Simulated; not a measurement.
# AlP (F-43m): ε0 along the axis against strain, fitted and tested on a withheld row

The database entry behind the starting cell differs from later determinations by our own check (0.1 to 0.3 % short, probably kX units), so it need not match the best structure at ambient conditions.

System: AlP (F-43m), 1 Al and 1 P in the cell. From the study “AlP (F-43m): modes against biaxial strain in the (111) plane”.

Method: DFT PBE, scalar-relativistic, plane waves, PAW; PAW set soft_1. Settings shared by all rows: cutoff 420 eV. Only the zone centre was solved, so an instability at another wavevector cannot show here.

Stress is positive in compression; energies are extrapolated to zero smearing, and E0 is that at rest; the axis is the normal of the plane; the edges not held and the atoms are relaxed in each cell.

Results; the value marked ? is withheld:

```csv
strain (%),ε0 along the axis
-4,10.714
-3,10.612
-2,10.524
-1,10.447
0,10.383
1,10.323
2,10.273
3,?
4,10.198
```

Fit the rows given and predict the ε0 along the axis at strain = 3 %.

**Law.** No simple law fixes how ε0 follows the strain; it is smooth while the state stays the same, so a cubic is fitted. In symbols, ε0 = c0 + c1 x + c2 x² + c3 x³, x in %.

**Fit.** Least squares on 8 rows gives c0 = 10.3807, c1 = -0.061909, c2 = 0.0046787 and c3 = -1.6002e-4.

```csv
strain (%),computed,fit,computed − fit
-4,10.714,10.7134,0.0006
-3,10.612,10.6129,-0.0009
-2,10.524,10.5245,-0.0005
-1,10.447,10.4474,-0.0004
0,10.383,10.3807,0.0023
1,10.323,10.3233,-0.0003
2,10.273,10.2743,-0.0013
4,10.198,10.1977,0.0003
```

At zero strain ε0 changes by -0.596 % for each percent of strain.

**Prediction.** At strain = 3 % the law predicts 10.2328. The computed value is 10.231, 0.0018 below the prediction (under 0.1 % of it). The row lies between fitted rows, so this is an interpolation. The miss is 1.7 times the rms residual of the fit, 0.0010.

Wall times in the study that this comes from, which may hold more runs than are used here (PBE, AlP, 2 atoms, cutoff 420 eV), all on 4 threads of Arm Neoverse V1, shared host:

| run | k-mesh | runs | wall time |
| --- | --- | --- | --- |
| cell relaxation | 8×8×8 | 1 | 1.8 s |
| cell relaxation | 12×12×12 | 9 | 1.9 to 11 s each |
| DFPT phonons | 12×12×12 | 9 | 17 to 26 s each |

[Logs are printed without paths, hosts, clocks, repeated set-up lines and the standing remarks that a program may print on its own settings, such as how far it seeks lower states.]

[Hosts, paths, dates, database ids (printed as entryN), source tags and the programs' standing remarks are cut or masked in the printed files.]
